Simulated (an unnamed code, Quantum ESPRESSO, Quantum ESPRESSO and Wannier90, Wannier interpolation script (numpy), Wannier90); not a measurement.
## MnAu: anomalous Hall and Nernst conductivities from Wannier functions

How large a transverse current does the Berry curvature of MnAu drive, and how does it follow the filling?

Main program and level: Quantum ESPRESSO and Wannier90; PBE, plane waves, spinors with spin–orbit coupling; Wannier interpolation.

**1. Set-up**

The structure is cubic, space group Pm-3m (No. 221). Conventional cell: a = 3.208 Å, b = 3.208 Å, c = 3.208 Å, α = 90.00°, β = 90.00°, γ = 90.00°. Nearest to Mn lie 8 Au at 2.78 Å. Nearest to Au lie 8 Mn at 2.78 Å. Farther neighbours are not listed.

The cell is taken from the Materials Project. The cell comes from a database of computed structures and need not be a phase that has been made.

**2. Self-consistent run**

Anomalous and spin Hall currents need spin–orbit coupling here, so the states are spinors from the start. The run fixes the density and the energy scale for the windows of the Wannier step. With the coupling on, the direction of the moments lowers the symmetry and decides which components may be finite.

Starting order: parallel moments, majority spin along (0.00, 0.00, 1.00).

The input, scf.in:

```
&control
  calculation = 'scf', prefix = 'w', outdir = './tmp', pseudo_dir = './pseudo'
/
&system
  ibrav = 0, nat = 2, ntyp = 2
  ecutwfc = 82
  occupations = 'smearing', smearing = 'fd', degauss = 0.003675
  nbnd = 55
  noncolin = .true., lspinorb = .true.
  starting_magnetization(1) = 0.350, angle1(1) = 0.0000, angle2(1) = 0.0000
/
&electrons
  conv_thr = 1e-09, mixing_beta = 0.4, mixing_mode = 'plain', electron_maxstep = 100
/
CELL_PARAMETERS angstrom
 3.20775807 0.00000000 0.00000000
 0.00000000 3.20775807 0.00000000
 0.00000000 0.00000000 3.20775807
ATOMIC_SPECIES
 Mn 1.0 Mn.upf
 Au 1.0 Au.upf
ATOMIC_POSITIONS crystal
 Mn 0.50000000 0.50000000 0.50000000
 Au 0.00000000 0.00000000 0.00000000
K_POINTS automatic
 7 7 7 0 0 0
```

The run is started by

```bash
> OMP_NUM_THREADS=1 mpirun -n 2 pw.x -nk 2 -in scf.in > scf.out
```

The log of the run:

```text
[excerpt: banner, timings and solver notes left out]
Program PWSCF v.7.5 starts
     bravais-lattice index     =            0
     lattice parameter (alat)  =       6.0618  a.u.
     unit-cell volume          =     222.7416 (a.u.)^3
     number of atoms/cell      =            2
     number of atomic types    =            2
     number of electrons       =        34.00
     number of Kohn-Sham states=           55
     kinetic-energy cutoff     =      82.0000  Ry
     charge density cutoff     =     328.0000  Ry
     scf convergence threshold =      1.0E-09
     mixing beta               =       0.4000
     number of iterations used =            8  plain     mixing
     Exchange-correlation= PBE
                           (   1   4   3   4   0   0   0)
     Noncollinear calculation with spin-orbit
     celldm(1)=   6.061784  celldm(2)=   0.000000  celldm(3)=   0.000000
     celldm(4)=   0.000000  celldm(5)=   0.000000  celldm(6)=   0.000000
     crystal axes: (cart. coord. in units of alat)
               a(1) = (   1.000000   0.000000   0.000000 )
               a(2) = (   0.000000   1.000000   0.000000 )
               a(3) = (   0.000000   0.000000   1.000000 )
     reciprocal axes: (cart. coord. in units 2 pi/alat)
               b(1) = (  1.000000  0.000000  0.000000 )
               b(2) = (  0.000000  1.000000  0.000000 )
               b(3) = (  0.000000  0.000000  1.000000 )
     PseudoPot. # 1 for Mn read from file:
     ./pseudo/Mn.upf
     Pseudo is Norm-conserving + core correction, Zval = 15.0
     Generated using ONCVPSP code by D. R. Hamann
     PseudoPot. # 2 for Au read from file:
     ./pseudo/Au.upf
     Pseudo is Norm-conserving + core correction, Zval = 19.0
     Generated using ONCVPSP code by D. R. Hamann
     atomic species   valence    mass     pseudopotential
     Mn               15.00     1.00000     Mn( 1.00)
     Au               19.00     1.00000     Au( 1.00)
     16 Sym. Ops., with inversion, found
   Cartesian axes
     site n.     atom                  positions (alat units)
         1        Mn     tau(   1) = (   0.5000000   0.5000000   0.5000000  )
         2        Au     tau(   2) = (   0.0000000   0.0000000   0.0000000  )
     number of k points=    40  Fermi-Dirac smearing, width (Ry)=  0.0037
                       cart. coord. in units 2pi/alat
        k(    1) = (   0.0000000   0.0000000   0.0000000), wk =   0.0029155
        k(    2) = (   0.0000000   0.0000000   0.1428571), wk =   0.0058309
[... cut ...]
    14.0202  14.2223  14.4921  14.8643  14.9829  15.1633  15.2774  15.5414
    16.9202  17.2253  17.2876  18.3817  18.9299  19.6567  19.8697  20.4154
    20.6180  22.3140  23.1593  24.5311  27.8317  28.4800  29.4033  29.6279
    30.1618  30.5574  31.1845  31.5766  37.3544  37.8870  38.0668
          k = 0.2857 0.4286 0.2857 (  2792 PWs)   bands (ev):
   -88.3868 -88.2801 -63.9099 -59.8548 -52.0217 -51.9827 -35.5413 -35.4939
   -35.4521 -35.4157 -33.3007 -32.8931 -32.3905 -28.8409 -28.4294 -28.0861
    11.1860  11.4070  11.5636  11.6754  12.2906  12.5148  12.6410  12.9030
    13.2286  13.2926  13.7662  14.7471  14.8440  14.8915  15.1359  15.3704
    16.7968  17.4329  17.7079  19.0656  19.3278  19.5051  20.1563  21.2769
    22.9646  23.5368  24.0771  25.0034  25.3553  26.1923  26.5534  27.3471
    29.5369  30.3035  31.4462  32.0475  37.6406  38.0739  38.7001
          k = 0.4286 0.4286 0.2857 (  2791 PWs)   bands (ev):
   -88.3866 -88.2798 -63.9094 -59.8542 -52.0229 -51.9839 -35.5481 -35.4944
   -35.4536 -35.4230 -33.3038 -32.8934 -32.3944 -28.8448 -28.4291 -28.0908
    11.1128  11.3150  11.4375  11.6017  12.2481  12.4547  12.6143  13.2333
    13.7040  13.9061  14.3462  14.7410  14.8073  15.2353  15.3172  15.3767
    16.7565  17.1177  18.5979  19.3443  19.7251  20.2524  20.8994  21.0869
    21.8350  22.1934  23.3767  24.6356  24.9465  25.7088  26.6830  27.4219
    27.8110  28.3192  29.1140  29.8239  39.3706  39.7501  39.9973
     the Fermi energy is    17.5386 ev
!    total energy              =    -513.22831842 Ry
     estimated scf accuracy    <          5.2E-10 Ry
     smearing contrib. (-TS)   =      -0.00027571 Ry
     internal energy E=F+TS    =    -513.22804271 Ry
     The total energy is F=E-TS. E is the sum of the following terms:
     one-electron contribution =    -186.21586325 Ry
     hartree contribution      =     110.05461278 Ry
     xc contribution           =     -87.37440025 Ry
     ewald contribution        =    -349.69239200 Ry
     total magnetization       =     0.00    -0.00     4.31 Bohr mag/cell
     absolute magnetization    =     4.42 Bohr mag/cell
     convergence has been achieved in  11 iterations
     XML data file, charge density, pseudopotentials, collected wavefunctions
     Called by init_run:
     Called by electrons:
     Called by c_bands:
     Called by *egterg:
     Called by h_psi:
                                        0.00s GPU  (     900 calls)
     General routines
     Parallel routines
=------------------------------------------------------------------------------=
   JOB DONE.
=------------------------------------------------------------------------------=
=------------------------------------------------------------------------------=
   JOB DONE.
=------------------------------------------------------------------------------=
```

It took 86 s on 2 MPI ranks of Arm Neoverse V2, shared host.

Numbers from this step:

- Fermi energy: 17.54 eV
- magnetization: 0, 0, 4.31 μB
- absolute magnetization: 4.42 μB

Spin moment in the sphere by atom:

```tsv
atom	x (μB)	y (μB)	z (μB)	size
Mn1	0.00	0.00	4.06	4.06
Au2	0.00	0.00	0.13	0.13
```

The run ends ferromagnetic, in the typed pattern.

**3. States along a path**

A path that lies mostly off the mesh serves as the test of the interpolation.

The input, bands.in:

```
&control
  calculation = 'bands', prefix = 'w', outdir = './tmp', pseudo_dir = './pseudo', verbosity = 'low'
/
&system
  ibrav = 0, nat = 2, ntyp = 2
  ecutwfc = 82
  occupations = 'smearing', smearing = 'fd', degauss = 0.003675
  nbnd = 55
  noncolin = .true., lspinorb = .true.
  starting_magnetization(1) = 0.350, angle1(1) = 0.0000, angle2(1) = 0.0000
/
&electrons
  conv_thr = 1e-09, mixing_beta = 0.4, mixing_mode = 'plain', electron_maxstep = 100, diago_full_acc = .true.
/
CELL_PARAMETERS angstrom
 3.20775807 0.00000000 0.00000000
 0.00000000 3.20775807 0.00000000
 0.00000000 0.00000000 3.20775807
ATOMIC_SPECIES
 Mn 1.0 Mn.upf
 Au 1.0 Au.upf
ATOMIC_POSITIONS crystal
 Mn 0.50000000 0.50000000 0.50000000
 Au 0.00000000 0.00000000 0.00000000
K_POINTS crystal_b
6
 0.00000000 0.00000000 0.00000000 10
 0.00000000 0.50000000 0.00000000 10
 0.50000000 0.50000000 0.00000000 10
 0.00000000 0.00000000 0.00000000 10
 0.50000000 0.50000000 0.50000000 10
 0.00000000 0.50000000 0.00000000 10
```

The run is started by

```bash
> OMP_NUM_THREADS=1 mpirun -n 2 pw.x -nk 2 -in bands.in > bands.out
```

The log of the run:

```text
[excerpt: banner, timings and solver notes left out]
[banner, memory and clock lines left out]
     bravais-lattice index     =            0
     lattice parameter (alat)  =       6.0618  a.u.
     unit-cell volume          =     222.7416 (a.u.)^3
     number of atoms/cell      =            2
     number of atomic types    =            2
     number of electrons       =        34.00
     number of Kohn-Sham states=           55
     kinetic-energy cutoff     =      82.0000  Ry
     charge density cutoff     =     328.0000  Ry
     Exchange-correlation= PBE
[...]
-88.3876 -88.2809 -63.9121 -59.8573 -52.0175 -51.9785 -35.5320 -35.4757
   -35.4297 -35.4033 -33.2989 -32.8816 -32.3868 -28.8369 -28.4142 -28.0811
    10.6954  10.8049  11.6695  11.6823  12.4364  12.5291  12.5470  13.2821
    13.2843  13.4867  13.9179  14.0384  14.1078  14.5974  14.6047  15.0961
    15.4521  15.5659  16.0215  17.6406  18.1982  18.2020  19.0678  20.0354
    28.8429  28.9024  29.5529  30.3637  30.4853  30.5074  30.7883  30.7922
    31.0027  31.0541  31.2482  31.5633  31.9465  31.9477  33.9588
     XML data file, pseudopotentials, collected wavefunctions
                                        0.00s GPU  (    1045 calls)
                                        0.00s GPU  (    1045 calls)
```

Wall time 70 s (2 MPI ranks).

**4. States on the Wannier mesh**

This interface needs every point of a uniform mesh, without symmetry, and many empty states for the outer window.

The input, nscf.in:

```
&control
  calculation = 'nscf', prefix = 'w', outdir = './tmp', pseudo_dir = './pseudo', verbosity = 'low'
/
&system
  ibrav = 0, nat = 2, ntyp = 2
  ecutwfc = 82
  occupations = 'smearing', smearing = 'fd', degauss = 0.003675
  nbnd = 90
  noncolin = .true., lspinorb = .true.
  starting_magnetization(1) = 0.350, angle1(1) = 0.0000, angle2(1) = 0.0000
  nosym = .true., noinv = .true.
/
&electrons
  conv_thr = 1e-09, mixing_beta = 0.4, mixing_mode = 'plain', electron_maxstep = 100, diago_full_acc = .true.
/
CELL_PARAMETERS angstrom
 3.20775807 0.00000000 0.00000000
 0.00000000 3.20775807 0.00000000
 0.00000000 0.00000000 3.20775807
ATOMIC_SPECIES
 Mn 1.0 Mn.upf
 Au 1.0 Au.upf
ATOMIC_POSITIONS crystal
 Mn 0.50000000 0.50000000 0.50000000
 Au 0.00000000 0.00000000 0.00000000
K_POINTS crystal
64
 0.0000000000 0.0000000000 0.0000000000 0.01562500
 0.0000000000 0.0000000000 0.2500000000 0.01562500
 0.0000000000 0.0000000000 0.5000000000 0.01562500
 ... (the rest of the uniform mesh)
```

The run is started by

```bash
> OMP_NUM_THREADS=1 mpirun -n 2 pw.x -nk 2 -in nscf.in > nscf.out
```

The log of the run:

```text
[excerpt: banner, timings and solver notes left out]
[banner, memory and clock lines left out]
     bravais-lattice index     =            0
     lattice parameter (alat)  =       6.0618  a.u.
     unit-cell volume          =     222.7416 (a.u.)^3
     number of atoms/cell      =            2
     number of atomic types    =            2
     number of electrons       =        34.00
     number of Kohn-Sham states=           90
     kinetic-energy cutoff     =      82.0000  Ry
     charge density cutoff     =     328.0000  Ry
[...]
37.6809  37.7901  40.5654  41.4258  43.0152  43.1116  43.6169  43.7866
    43.8782  43.9096  44.5427  44.8434  45.4993  45.9646  46.7844  47.4616
    49.9956  50.0547  50.5136  50.5550  54.1366  54.3683  54.9091  55.2007
    56.4285  56.5175  57.1707  57.1778  58.0070  58.0237  58.3296  58.4563
    58.6045  58.9773
     the Fermi energy is    17.7199 ev
     (compare with:    17.5386 eV, computed in scf)
     XML data file, pseudopotentials, collected wavefunctions
                                        0.00s GPU  (    1236 calls)
                                        0.00s GPU  (    1236 calls)
```

It took 3 min on 2 MPI ranks; 5.9 min of CPU time.

**5. The interface to Wannier90**

Overlaps between neighbouring points give spreads and the position operator; the spin matrices serve the spin current.

The input, pw2wan.in:

```
&inputpp
  outdir = './tmp', prefix = 'w', seedname = 'w'
  write_mmn = .true., write_amn = .true., write_spn = .true., spn_formatted = .true.
/
```

The run is started by

```bash
> OMP_NUM_THREADS=1 mpirun -n 2 pw2wannier90.x -in pw2wan.in > pw2wannier90.out
```

The log of the run:

```text
[excerpt: banner, timings and solver notes left out]
[banner, memory and clock lines left out]
     Reading nscf_save data
     ./tmp/w.save/
     IMPORTANT: XC functional enforced from input :
     Exchange-correlation= PBE
                           (   1   4   3   4   0   0   0)
     Any further DFT definition will be discarded
     Please, verify this is what you really want
     Reading collected, re-writing distributed wavefunctions
      Spin CASE ( non-collinear )
  Wannier mode is: standalone
  -----------------
  *** Reading nnkp
  -----------------
[...]
0.500000    0.500000    0.500000  1  1  1    1.000000
[... cut ...]
  *** Compute  A projections
  Number of local k points =       64
  AMN calculated
  ---------------
  *** Compute  M
  ---------------
  Number of local k points =       64
  MMN calculated
  ------------------
  *** Compute  Spin
  ------------------
  Number of local k points =       64
  SPIN calculated
  *** Orbital terms are not computed
  *** SHC terms are not computed
  ----------------
  *** Write bands
  ----------------
  *** Plot info is not printed
  *** Parity info is not printed
  ------------
  *** Stop pp
  ------------
     Internal routines:
     Internal routines:
```

The job ended after 40 s (2 MPI ranks; 79 s of CPU time).

**6. Subspace and localisation**

Wannier90 first disentangles the subspace, then fixes the gauge.

The input, w.win:

```
num_wann = 36
num_bands = 74
exclude_bands = 1-16
dis_win_max = 56.47
dis_froz_max = 20.54
dis_num_iter = 200
dis_conv_tol = 1e-7
dis_mix_ratio = 0.8
num_iter = 200
conv_tol = 1e-6
conv_window = 4
num_print_cycles = 50
guiding_centres = true
spinors = true
spn_formatted = true
write_u_matrices = true
begin projections
f=0.500000,0.500000,0.500000:s;p;d
f=0.000000,0.000000,0.000000:s;p;d
end projections
begin unit_cell_cart
ang
 3.20775807 0.00000000 0.00000000
 0.00000000 3.20775807 0.00000000
 0.00000000 0.00000000 3.20775807
end unit_cell_cart
begin atoms_frac
Mn 0.50000000 0.50000000 0.50000000
Au 0.00000000 0.00000000 0.00000000
end atoms_frac
mp_grid = 4 4 4
begin kpoints
 0.0000000000 0.0000000000 0.0000000000
 0.0000000000 0.0000000000 0.2500000000
 0.0000000000 0.0000000000 0.5000000000
 ... (the rest of the uniform mesh)
end kpoints
```

The run is started by

```bash
> OMP_NUM_THREADS=1 mpirun -n 2 wannier90.x w > wannier90.out
```

The log of the run:

```text
[excerpt: banners, tables of k-points and intermediate centres left out]
                                    SYSTEM
                                    ------
                              Lattice Vectors (Ang)
                    a_1     3.207758   0.000000   0.000000
                    a_2     0.000000   3.207758   0.000000
                    a_3     0.000000   0.000000   3.207758
                   Unit Cell Volume:      33.00691  (Ang^3)
                        Reciprocal-Space Vectors (Ang^-1)
                    b_1     1.958747   0.000000   0.000000
                    b_2     0.000000   1.958747   0.000000
                    b_3     0.000000   0.000000   1.958747
 *----------------------------------------------------------------------------*
 |   Site       Fractional Coordinate          Cartesian Coordinate (Ang)     |
 +----------------------------------------------------------------------------+
 | mn   1   0.50000   0.50000   0.50000   |    1.60388   1.60388   1.60388    |
 | au   1   0.00000   0.00000   0.00000   |    0.00000   0.00000   0.00000    |
 *----------------------------------------------------------------------------*
                                ------------
                                K-POINT GRID
                                ------------
             Grid size =  4 x  4 x  4      Total points =   64
 *---------------------------------- MAIN ------------------------------------*
 |  Number of Wannier Functions               :                36             |
 |  Number of Objective Wannier Functions     :                36             |
 |  Number of input Bloch states              :                74             |
[... cut ...]
  WF centre and spread    4  (  1.601997,  1.604920,  0.903329 )     0.97087337
  WF centre and spread    5  (  2.255712,  1.606026,  1.607243 )     0.92936723
  WF centre and spread    6  (  2.304311,  1.603503,  1.602166 )     0.97088745
  WF centre and spread    7  (  1.601284,  2.255903,  1.605200 )     0.92951411
  WF centre and spread    8  (  1.603368,  0.903401,  1.602891 )     0.97090425
  WF centre and spread    9  (  1.607591,  1.605442,  0.952506 )     0.92947841
  WF centre and spread   10  (  1.605703,  1.602874,  2.304323 )     0.97086020
  WF centre and spread   11  (  1.603973,  1.603883,  1.604360 )     0.49676888
  WF centre and spread   12  (  1.603921,  1.603877,  1.603701 )     0.58379512
  WF centre and spread   13  (  1.603879,  1.603959,  1.604041 )     0.49675401
  WF centre and spread   14  (  1.603879,  1.603855,  1.603847 )     0.58379181
  WF centre and spread   15  (  1.606433,  0.952308,  1.602282 )     0.92908529
  WF centre and spread   16  (  1.604404,  2.304256,  1.604909 )     0.97091908
  WF centre and spread   17  (  1.603892,  1.604384,  1.603875 )     0.49669855
  WF centre and spread   18  (  1.603874,  1.603702,  1.603881 )     0.58365638
  WF centre and spread   19  ( -0.001742,  0.732104,  0.000610 )     0.97610220
  WF centre and spread   20  (  0.000726, -0.735425, -0.000355 )     0.97287172
  WF centre and spread   21  ( -0.000245,  0.000541, -0.731954 )     0.97564433
  WF centre and spread   22  (  0.000168, -0.000330,  0.735665 )     0.97305665
  WF centre and spread   23  (  0.732189,  0.001510, -0.000230 )     0.97618222
  WF centre and spread   24  ( -0.735447, -0.000652,  0.000168 )     0.97288272
  WF centre and spread   25  (  0.001237, -0.732133, -0.000431 )     0.97610966
  WF centre and spread   26  ( -0.000567,  0.735427,  0.000285 )     0.97284290
  WF centre and spread   27  (  0.000284, -0.000501,  0.731897 )     0.97569491
  WF centre and spread   28  ( -0.000184,  0.000309, -0.735635 )     0.97295319
  WF centre and spread   29  ( -0.000022, -0.000000, -0.000043 )     0.75911189
  WF centre and spread   30  (  0.000007, -0.000000,  0.000012 )     0.74833305
  WF centre and spread   31  (  0.000001, -0.000032, -0.000136 )     0.75908622
  WF centre and spread   32  ( -0.000001,  0.000012,  0.000047 )     0.74830964
  WF centre and spread   33  ( -0.732062, -0.001467,  0.000286 )     0.97612615
  WF centre and spread   34  (  0.735397,  0.000637, -0.000182 )     0.97277279
  WF centre and spread   35  (  0.000370, -0.000034,  0.000002 )     0.75890527
  WF centre and spread   36  ( -0.000115,  0.000006, -0.000001 )     0.74828427
  Sum of centres and spreads ( 28.869840, 28.869834, 28.869838 )    30.85870977
         Spreads (Ang^2)       Omega I      =    25.169648548
        ================       Omega D      =     0.002549521
                               Omega OD     =     5.686511697
    Final Spread (Ang^2)       Omega Total  =    30.858709766
 Writing checkpoint file w.chk... done
 *---------------------------------------------------------------------------*
 |                               PLOTTING                                    |
 *---------------------------------------------------------------------------*
 *===========================================================================*
 *===========================================================================*
 All done: wannier90 exiting
```

This step gave:

```
gauge-invariant spread : 25.17 Å²
diagonal spread        : 0.002550 Å²
off-diagonal spread    : 5.687 Å²
total spread           : 30.86 Å²
```

(Continued in part 2 of 3.)

[Logs and program files are shortened in this print: banners, set-up blocks, solver, clock and traceback lines can be left out without a mark of their own.]

[Logs are printed without paths, hosts, clocks, repeated set-up lines and the standing remarks that a program may print on its own settings, such as how far it seeks lower states.]

[Hosts, paths, dates, database ids (printed as entryN), source tags and the programs' standing remarks are cut or masked in the printed files.]

[Where a cell is said to come from a database of computed structures, the database is the Materials Project.]

[Lattice constants of own cells that a recipe calls measured were typed without a cited source.]
